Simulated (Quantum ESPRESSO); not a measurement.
# PtSe2: valence-band photoemission, part 14 of 16

Aim: the valence spectrum of PtSe2 from He I to hard X-rays, and which orbitals make each feature.

From the literature, measured:
- Band energy, bulk type-II Dirac point on Gamma-A at kz = 0.37 c*, against Fermi level: -1.48 eV (ARPES; single crystal cleaved in situ; 20 K). “Experimental evidence of type-II Dirac fermions in PtSe2”, 2017, arxiv:1703.04242.

Quantum ESPRESSO 7.5; DFT, PBE, plane waves, ultrasoft GBRV pseudopotentials, scalar-relativistic (the session's first sound run).

So far. Step 13 (Another volume: bands): Of the bands kept, 3 cross the Fermi level on this path. Step 14 (Other settings: self-consistent run: ecutrho = 320.0): Against step 2 (now other density grid), the free energy moves by -0.1 meV an atom. The total energy is settled to 1 meV an atom between these two settings.

The database entry behind the starting cell has ideal inner coordinates that were not refined, so it need not match the best structure at ambient conditions.

## 16. Projected DOS and spectra: ecutrho = 320.0

Level of this step: DFT, PBE, plane waves, ultrasoft GBRV pseudopotentials, scalar-relativistic; changed: ecutrho = 320.0 (Quantum ESPRESSO).

projwfc.x splits the states by atom and shell, which the spectra need, since each shell has its own cross section.

Input file projwfc.in:

```
&projwfc
  prefix = 'pes'
  outdir = './tmp'
  filpdos = 'pes'
  ngauss = 0
  degauss = 0.00735
  DeltaE = 0.05
  Emin = -16.73
  Emax = 23.27
/
```

Started as:

```bash
$ OMP_NUM_THREADS=1 mpirun -n 4 projwfc.x -nk 4 -in projwfc.in > projwfc.out
```

Output:

```text
[banner, memory and clock lines left out]
Program PROJWFC v.7.5 starts

          URL

     ./tmp/pes.save/

     IMPORTANT: XC functional enforced from input :
     Exchange-correlation= PBE
                           (   1   4   3   4   0   0   0)
     Any further DFT definition will be discarded
     Please, verify this is what you really want

     G-vector sticks info

     negative rho (up, down):  1.731E-01 0.000E+00

     Gaussian broadening (read from input): ngauss,degauss=   0    0.007350

     Calling projwave ....

  Problem Sizes
  natomwfc =           20
  nbnd     =           24
  nkstot   =          131
  npwx     =         1773
  nkb      =           54

     Atomic states used for projection
     (read from pseudopotential files):

     state #   1: atom   1 (Pt ), wfc  1 (l=1 m= 1)
     state #   2: atom   1 (Pt ), wfc  1 (l=1 m= 2)
     state #   3: atom   1 (Pt ), wfc  1 (l=1 m= 3)
     state #   4: atom   1 (Pt ), wfc  2 (l=2 m= 1)
     state #   5: atom   1 (Pt ), wfc  2 (l=2 m= 2)
     state #   6: atom   1 (Pt ), wfc  2 (l=2 m= 3)
     state #   7: atom   1 (Pt ), wfc  2 (l=2 m= 4)
     state #   8: atom   1 (Pt ), wfc  2 (l=2 m= 5)
     state #   9: atom   1 (Pt ), wfc  3 (l=0 m= 1)
     state #  10: atom   1 (Pt ), wfc  4 (l=1 m= 1)
     state #  11: atom   1 (Pt ), wfc  4 (l=1 m= 2)
     state #  12: atom   1 (Pt ), wfc  4 (l=1 m= 3)
     state #  13: atom   2 (Se ), wfc  1 (l=0 m= 1)
     state #  14: atom   2 (Se ), wfc  2 (l=1 m= 1)
     state #  15: atom   2 (Se ), wfc  2 (l=1 m= 2)
     state #  16: atom   2 (Se ), wfc  2 (l=1 m= 3)
     state #  17: atom   3 (Se ), wfc  1 (l=0 m= 1)
     state #  18: atom   3 (Se ), wfc  2 (l=1 m= 1)
     state #  19: atom   3 (Se ), wfc  2 (l=1 m= 2)
     state #  20: atom   3 (Se ), wfc  2 (l=1 m= 3)

 k =   0.0000000000  0.0000000000  0.0000000000
==== e(   1) =   -42.65267 eV ====
     psi = 0.496*[#   2]+0.496*[#   3]+0.003*[#  11]+0.003*[#  12]
    |psi|^2 = 1.000
==== e(   2) =   -42.65267 eV ====
     psi = 0.496*[#   2]+0.496*[#   3]+0.003*[#  11]+0.003*[#  12]
    |psi|^2 = 1.000
==== e(   3) =   -42.56451 eV ====
     psi = 0.998*[#   1]
    |psi|^2 = 1.000
==== e(   4) =    -4.49537 eV ====
     psi = 0.344*[#   9]+0.323*[#  13]+0.323*[#  17]+0.005*[#   4]+0.002*[#  14]
          +0.002*[#  18]
    |psi|^2 = 0.999
==== e(   5) =    -1.66607 eV ====
     psi = 0.400*[#  13]+0.400*[#  17]+0.195*[#  10]+0.002*[#   1]+0.001*[#  14]
          +0.001*[#  18]
    |psi|^2 = 0.999
==== e(   6) =     4.02501 eV ====
     psi = 0.317*[#  14]+0.317*[#  18]+0.308*[#   4]+0.021*[#  13]+0.021*[#  17]
          +0.014*[#   9]
    |psi|^2 = 0.998
==== e(   7) =     4.73057 eV ====
     psi = 0.266*[#   7]+0.266*[#   8]+0.084*[#   5]+0.084*[#   6]+0.074*[#  15]
          +0.074*[#  16]+0.074*[#  19]+0.074*[#  20]
    |psi|^2 = 0.996
==== e(   8) =     4.73057 eV ====
     psi = 0.266*[#   7]+0.266*[#   8]+0.084*[#   5]+0.084*[#   6]+0.074*[#  15]
          +0.074*[#  16]+0.074*[#  19]+0.074*[#  20]
    |psi|^2 = 0.996
==== e(   9) =     7.19237 eV ====
     psi = 0.373*[#   5]+0.373*[#   6]+0.124*[#   7]+0.124*[#   8]
    |psi|^2 = 0.994
==== e(  10) =     7.19237 eV ====
     psi = 0.373*[#   5]+0.373*[#   6]+0.124*[#   7]+0.124*[#   8]
    |psi|^2 = 0.994
==== e(  11) =     8.63850 eV ====
     psi = 0.658*[#   4]+0.117*[#  14]+0.117*[#  18]+0.072*[#   9]+0.015*[#  13]
          +0.015*[#  17]
    |psi|^2 = 0.993
==== e(  12) =    10.15457 eV ====
     psi = 0.231*[#  15]+0.231*[#  16]+0.231*[#  19]+0.231*[#  20]+0.034*[#  11]
          +0.034*[#  12]
    |psi|^2 = 0.995
==== e(  13) =    10.15457 eV ====
     psi = 0.231*[#  15]+0.231*[#  16]+0.231*[#  19]+0.231*[#  20]+0.034*[#  11]
          +0.034*[#  12]
    |psi|^2 = 0.995
==== e(  14) =    11.63195 eV ====
     psi = 0.488*[#  14]+0.488*[#  18]+0.013*[#  10]
    |psi|^2 = 0.989
==== e(  15) =    12.69081 eV ====
     psi = 0.174*[#  15]+0.174*[#  16]+0.174*[#  19]+0.174*[#  20]+0.106*[#   7]
          +0.106*[#   8]+0.038*[#   5]+0.038*[#   6]
    |psi|^2 = 0.982
==== e(  16) =    12.69081 eV ====
     psi = 0.174*[#  15]+0.174*[#  16]+0.174*[#  19]+0.174*[#  20]+0.106*[#   7]
          +0.106*[#   8]+0.038*[#   5]+0.038*[#   6]
    |psi|^2 = 0.982
[...]
psi = 0.671*[#  10]+0.084*[#  13]+0.084*[#  17]+0.008*[#  14]+0.008*[#  18]

[...]
psi = 0.555*[#   9]+0.136*[#  13]+0.136*[#  17]+0.060*[#  14]+0.060*[#  18]
          +0.020*[#   4]
[...]
psi = 0.361*[#  11]+0.361*[#  12]+0.013*[#  15]+0.013*[#  16]+0.013*[#  19]
          +0.013*[#  20]+0.003*[#   2]+0.003*[#   3]
[...]
psi = 0.361*[#  11]+0.361*[#  12]+0.013*[#  15]+0.013*[#  16]+0.013*[#  19]
          +0.013*[#  20]+0.003*[#   2]+0.003*[#   3]
[...]
psi = 0.003*[#   4]+0.001*[#  14]+0.001*[#  18]
[...]
psi = 0.004*[#   7]+0.004*[#   8]
[...]
psi = 0.004*[#   7]+0.004*[#   8]
[...]
psi = 0.065*[#  11]+0.065*[#  12]+0.003*[#  15]+0.003*[#  16]+0.003*[#  19]
          +0.003*[#  20]
[...]
k =   0.0000000000  0.0000000000  0.0919596997
[...]
psi = 0.496*[#   2]+0.496*[#   3]+0.003*[#  11]+0.003*[#  12]
[...]
psi = 0.496*[#   2]+0.496*[#   3]+0.003*[#  11]+0.003*[#  12]
[...]
psi = 0.998*[#   1]
[...]
psi = 0.325*[#   9]+0.315*[#  13]+0.315*[#  17]+0.024*[#  10]+0.007*[#  14]
          +0.007*[#  18]+0.005*[#   4]
[...]
+0.005*[#  18]+0.002*[#   1]
[...]
+0.013*[#   9]+0.003*[#  10]
[...]
+0.074*[#  16]+0.074*[#  19]+0.074*[#  20]
[...]
+0.074*[#  16]+0.074*[#  19]+0.074*[#  20]
[...]
psi = 0.372*[#   5]+0.372*[#   6]+0.125*[#   7]+0.125*[#   8]
[...]
psi = 0.372*[#   5]+0.372*[#   6]+0.125*[#   7]+0.125*[#   8]
[...]
+0.014*[#  17]+0.003*[#  10]
[...]
+0.031*[#  12]+0.001*[#   7]+0.001*[#   8]
[...]
+0.031*[#  12]+0.001*[#   7]+0.001*[#   8]
[...]
+0.014*[#  10]+0.005*[#   4]
[...]
+0.103*[#   8]+0.039*[#   5]+0.039*[#   6]+0.003*[#  11]+0.003*[#  12]

[...]
+0.103*[#   8]+0.039*[#   5]+0.039*[#   6]+0.003*[#  11]+0.003*[#  12]

[...]
+0.018*[#  18]
[...]
+0.038*[#  10]+0.022*[#   4]
[...]
k =   0.0000000000  0.0962250449  0.1839193994
[...]
psi = 0.997*[#   1]
[...]
+0.025*[#  12]+0.017*[#  14]+0.017*[#  18]+0.006*[#   4]
[...]
+0.002*[#   1]+0.002*[#   4]+0.001*[#  11]+0.001*[#  12]
[...]
+0.030*[#  16]+0.030*[#  19]+0.030*[#  20]+0.004*[#   9]
[...]
+0.027*[#  17]+0.002*[#  14]+0.002*[#  18]+0.001*[#   9]
[...]
+0.008*[#  20]+0.002*[#   2]+0.002*[#   3]+0.002*[#   4]
[...]
k =   0.0000000000  0.0962250449  0.2758790992
[...]
psi = 0.997*[#   1]+0.001*[#  10]
[...]
+0.029*[#  18]+0.022*[#  11]+0.022*[#  12]+0.008*[#   4]
[...]
+0.002*[#   8]+0.001*[#   4]+0.001*[#  11]+0.001*[#  12]
[...]
+0.005*[#  16]+0.005*[#  19]+0.005*[#  20]+0.005*[#   9]
[...]
k =   0.0000000000  0.0962250449 -0.3678387989
[...]
psi = 0.997*[#   1]+0.001*[#  10]
[...]
+0.002*[#  14]+0.002*[#  18]+0.001*[#  13]+0.001*[#  17]
[...]
psi = 0.001*[#   7]+0.001*[#   8]
[...]
k =   0.0000000000  0.1924500897  0.0000000000
[...]
psi = 0.497*[#   2]+0.497*[#   3]
[...]
psi = 0.996*[#   1]
[...]
+0.010*[#  13]+0.010*[#  17]+0.002*[#  11]+0.002*[#  12]
[...]
+0.001*[#  19]+0.001*[#  20]+0.001*[#   7]+0.001*[#   8]
[...]
k =   0.0000000000  0.1924500897  0.0919596997
[...]
psi = 0.497*[#   2]+0.497*[#   3]
[...]
psi = 0.997*[#   1]
[...]
+0.010*[#  13]+0.010*[#  17]+0.002*[#  11]+0.002*[#  12]
[...]
k =   0.0000000000  0.1924500897  0.1839193994
[...]
psi = 0.497*[#   2]+0.497*[#   3]
[...]
psi = 0.997*[#   1]
[...]
k =   0.0000000000  0.1924500897  0.2758790992
[...]
psi = 0.497*[#   2]+0.497*[#   3]
[...]
psi = 0.997*[#   1]
[...]
k =   0.0000000000  0.1924500897 -0.3678387989
[...]
psi = 0.497*[#   2]+0.497*[#   3]
[...]
psi = 0.495*[#   2]+0.495*[#   3]+0.003*[#  11]+0.003*[#  12]
[...]
psi = 0.996*[#   1]
[...]
psi = 0.002*[#   7]+0.002*[#   8]
[...]
k =   0.0000000000  0.2886751346  0.0000000000
[...]
psi = 0.497*[#   2]+0.497*[#   3]+0.001*[#  14]+0.001*[#  18]
[...]
psi = 0.995*[#   1]
[...]
k =   0.0000000000  0.2886751346  0.0919596997
[...]
psi = 0.497*[#   2]+0.497*[#   3]+0.001*[#  14]+0.001*[#  18]
[...]
psi = 0.995*[#   1]
[...]
k =   0.0000000000  0.2886751346  0.1839193994
[...]
psi = 0.497*[#   2]+0.497*[#   3]+0.001*[#  14]+0.001*[#  18]
[...]
psi = 0.996*[#   1]
[...]
+0.003*[#  18]+0.003*[#  13]+0.003*[#  17]+0.003*[#   4]
[...]
k =   0.0000000000  0.2886751346  0.2758790992
[...]
psi = 0.496*[#   2]+0.496*[#   3]+0.002*[#  14]+0.002*[#  18]
[...]
psi = 0.996*[#   1]
[...]
+0.006*[#  14]+0.006*[#  18]+0.001*[#   1]
[...]
+0.073*[#   8]+0.053*[#  11]+0.053*[#  12]+0.0
[... cut ...]
7]+0.019*[#   9]

[...]
k =  -0.0833333333  0.4330127019 -0.1839193994
[...]
psi = 0.496*[#   2]+0.496*[#   3]+0.002*[#  14]+0.002*[#  18]
[...]
+0.001*[#  16]+0.001*[#  19]+0.001*[#  20]
[...]
+0.002*[#   6]+0.001*[#   2]+0.001*[#   3]+0.001*[#   4]
[...]
+0.023*[#  18]+0.016*[#   9]+0.001*[#   5]+0.001*[#   6]
[...]
+0.003*[#  15]+0.003*[#  16]+0.003*[#  19]+0.003*[#  20]
[...]
+0.002*[#  19]+0.002*[#  20]+0.001*[#  10]
[...]
k =  -0.0833333333  0.4330127019 -0.2758790992
[...]
psi = 0.496*[#   2]+0.496*[#   3]+0.002*[#  14]+0.002*[#  18]
[...]
+0.001*[#  16]+0.001*[#  19]+0.001*[#  20]
[...]
+0.003*[#  20]+0.002*[#   4]+0.001*[#   2]+0.001*[#   3]
[...]
+0.005*[#  12]+0.002*[#  10]
[...]
+0.007*[#  18]+0.001*[#   4]
[...]
+0.011*[#  12]+0.002*[#   9]
[...]
+0.035*[#  11]+0.035*[#  12]+0.007*[#   4]
[...]
+0.006*[#  12]
[...]
+0.001*[#  12]
[...]
+0.002*[#   8]
[...]
+0.001*[#   6]
[...]
+0.008*[#  20]+0.004*[#   9]
[...]
+0.002*[#  14]+0.002*[#  18]+0.001*[#   5]+0.001*[#   6]
[...]
+0.016*[#  18]+0.002*[#   9]+0.002*[#   5]+0.002*[#   6]
[...]
+0.001*[#  17]
[...]
+0.002*[#  18]+0.001*[#   5]+0.001*[#   6]
[...]
k =  -0.0833333333  0.5292377467 -0.0919596997
[...]
psi = 0.495*[#   2]+0.495*[#   3]+0.002*[#  14]+0.002*[#  18]
[...]
+0.002*[#  16]+0.002*[#  19]+0.002*[#  20]
[...]
+0.002*[#  20]
[...]
+0.002*[#   3]+0.002*[#  14]+0.002*[#  18]
    |psi|^2 = 0.999
==== e(   5) =    -2.52005 eV ====
     psi = 0.383*[#  13]+0.383*[#  17]+0.038*[#   5]+0.038*[#   6]+0.034*[#   7]
[...]
+0.002*[#  18]
    |psi|^2 = 1.000
==== e(   6) =     3.99014 eV ====
     psi = 0.168*[#   9]+0.133*[#  15]+0.133*[#  16]+0.133*[#  19]+0.133*[#  20]
[...]
+0.003*[#  12]
    |psi|^2 = 0.994
==== e(   7) =     5.30121 eV ====
     psi = 0.281*[#   5]+0.281*[#   6]+0.076*[#  15]+0.076*[#  16]+0.076*[#  19]
[...]
+0.003*[#  14]+0.003*[#  18]+0.002*[#  10]+0.002*[#   4]
    |psi|^2 = 0.997
==== e(   8) =     5.95659 eV ====
     psi = 0.255*[#   4]+0.178*[#   7]+0.178*[#   8]+0.115*[#  14]+0.115*[#  18]
          +0.020*[#  15]+0.020*[#  16]+0.020*[#  19]+0.020*[#  20]+0.016*[#  13]
          +0.016*[#  17]+0.013*[#   9]+0.009*[#  10]+0.006*[#   5]+0.006*[#   6]
          +0.003*[#  11]+0.003*[#  12]
    |psi|^2 = 0.994
==== e(   9) =     6.47063 eV ====
     psi = 0.147*[#  14]+0.147*[#  18]+0.102*[#   7]+0.102*[#   8]+0.072*[#  15]
          +0.072*[#  16]+0.072*[#  19]+0.072*[#  20]+0.051*[#   9]+0.047*[#  10]
          +0.027*[#  11]+0.027*[#  12]+0.023*[#  13]+0.023*[#  17]+0.006*[#   4]
          +0.001*[#   2]+0.001*[#   3]
    |psi|^2 = 0.994
==== e(  10) =     7.06848 eV ====
     psi = 0.124*[#  15]+0.124*[#  16]+0.124*[#  19]+0.124*[#  20]+0.111*[#   5]
          +0.111*[#   6]+0.037*[#  11]+0.037*[#  12]+0.036*[#  14]+0.036*[#  18]
          +0.025*[#  13]+0.025*[#  17]+0.022*[#   7]+0.022*[#   8]+0.018*[#   9]
          +0.017*[#  10]+0.003*[#   4]
    |psi|^2 = 0.996
==== e(  11) =     7.58151 eV ====
     psi = 0.267*[#   4]+0.096*[#  14]+0.096*[#  18]+0.092*[#  15]+0.092*[#  16]
          +0.092*[#  19]+0.092*[#  20]+0.057*[#  10]+0.029*[#   5]+0.029*[#   6]
          +0.019*[#   7]+0.019*[#   8]+0.005*[#  11]+0.005*[#  12]+0.003*[#  13]
          +0.003*[#  17]+0.001*[#   1]
    |psi|^2 = 0.997
==== e(  12) =     7.77483 eV ====
     psi = 0.302*[#   7]+0.302*[#   8]+0.184*[#   4]+0.068*[#   5]+0.068*[#   6]
          +0.031*[#   9]+
```

Elapsed: 1.6 s, on 4 MPI ranks of Arm Neoverse V2, shared host; 6.3 s of CPU time.

This step gave:

```yaml
share_of_occupied_states_in_no_projected_shell: 0.0039 of the occupied states in the window
dos_at_the_fermi_level: 0.7263 states/eV/cell
```

The two runs compared:

```
                               quantity  this run  base run  difference
DOS at the Fermi level (states/eV/cell)    0.7263    0.7264     -1.0e-4
```

[end of part 14 of 16]

[Logs are printed without paths, hosts, clocks, repeated set-up lines and the standing remarks that a program may print on its own settings, such as how far it seeks lower states.]

[Hosts, paths, dates, database ids (printed as entryN), source tags and the programs' standing remarks are cut or masked in the printed files.]

[Maps of the electrostatic potential energy from the unnamed code leave out the sawtooth potential of an applied field or a dipole correction, so their vacuum need not be flat; work functions include it.]

[Peak lists hold at most the 14 tallest peaks of each spectrum; further lines can be left out.]
